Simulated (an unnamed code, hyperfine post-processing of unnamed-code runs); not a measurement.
# Reading the 17O spectrum of MgV2O5

Calculated values: DFT, PBEsol+U, plane-wave PAW, default files (PAW set soft_2), collinear spin, scalar-relativistic (unnamed code), contact and point-dipole shifts scaled to 340 K with Θ = 0 K (a pure Curie law); spin-only moments, above the ordering temperature.

```xyz
16
Lattice="1.8624 -5.0976 0.0000 1.8624 5.0976 0.0000 0.0000 0.0000 11.2105" Properties=species:S:1:pos:R:3 pbc="T T T"
V     1.8624   -3.0196   10.1135
V     1.8624    3.0196    1.0970
V     1.8624    3.0196    4.5083
V     1.8624   -3.0196    6.7022
Mg    1.8624   -4.0171    2.8026
Mg    1.8624    4.0171    8.4079
O     1.8624    4.6111    1.4497
O     1.8624   -4.6111    9.7608
O     1.8624    4.6111    4.1556
O     1.8624   -4.6111    7.0549
O     1.8624   -2.7078    4.7538
O     1.8624    2.7078    6.4567
O     1.8624    2.7078   10.3591
O     1.8624   -2.7078    0.8514
O     1.8624   -1.9835    8.4079
O     1.8624    1.9835    2.8026
```

17O MAS at 4.7 T (27.1 MHz), 20 kHz, 340 K; contact and dipolar shift alone, no orbital or quadrupolar part; lines under 1.5 % of the strongest are left out. NMR lines, with heights relative to the strongest:

```
position (ppm)  intensity
       -3101.4        5.6
       -2379.4         10
       -2364.5        100
       -1868.4        2.5
       -1642.5         93
       -1627.5        6.1
       -1131.5         51
        -905.5        7.4
        -394.5        2.1
        -168.6        2.1
```

**Question.** Which lines are isotropic ones rather than spinning sidebands, and which O atoms give them?

Sidebands are spaced by 737 ppm (the spinning rate over the resonance of 27.1 MHz). An isotropic line need not be the tallest: it is the area-weighted centre of its own family of sidebands, and the one that stays put when the rate is changed. Isotropic shifts: -1642 ppm for atom 7 and the 3 atoms equivalent to it (bonded to 1 V at 1.63 Å), reduced anisotropy 857 ppm; -2364 ppm for atom 11 and the 3 atoms equivalent to it (bonded to 3 V at 1.97 Å), reduced anisotropy -619 ppm; -1131 ppm for atom 15 and the 1 atom equivalent to it (bonded to 2 V at 2.00 Å), reduced anisotropy 573 ppm. The families' total areas stand as 2:2:1; where areas are equal the match rests on the calculation.

Measured cost: 32 s on 4 threads of Arm Neoverse V2, shared host (unnamed code, SCF and fields at the nuclei, PBEsol+U, spin-polarised, MgV2O5, 16 atoms, k-mesh 6×6×2, cutoff 420 eV).

[Logs are printed without paths, hosts, clocks, repeated set-up lines and the standing remarks that a program may print on its own settings, such as how far it seeks lower states.]

[Hosts, paths, dates, database ids (printed as entryN), source tags and the programs' standing remarks are cut or masked in the printed files.]
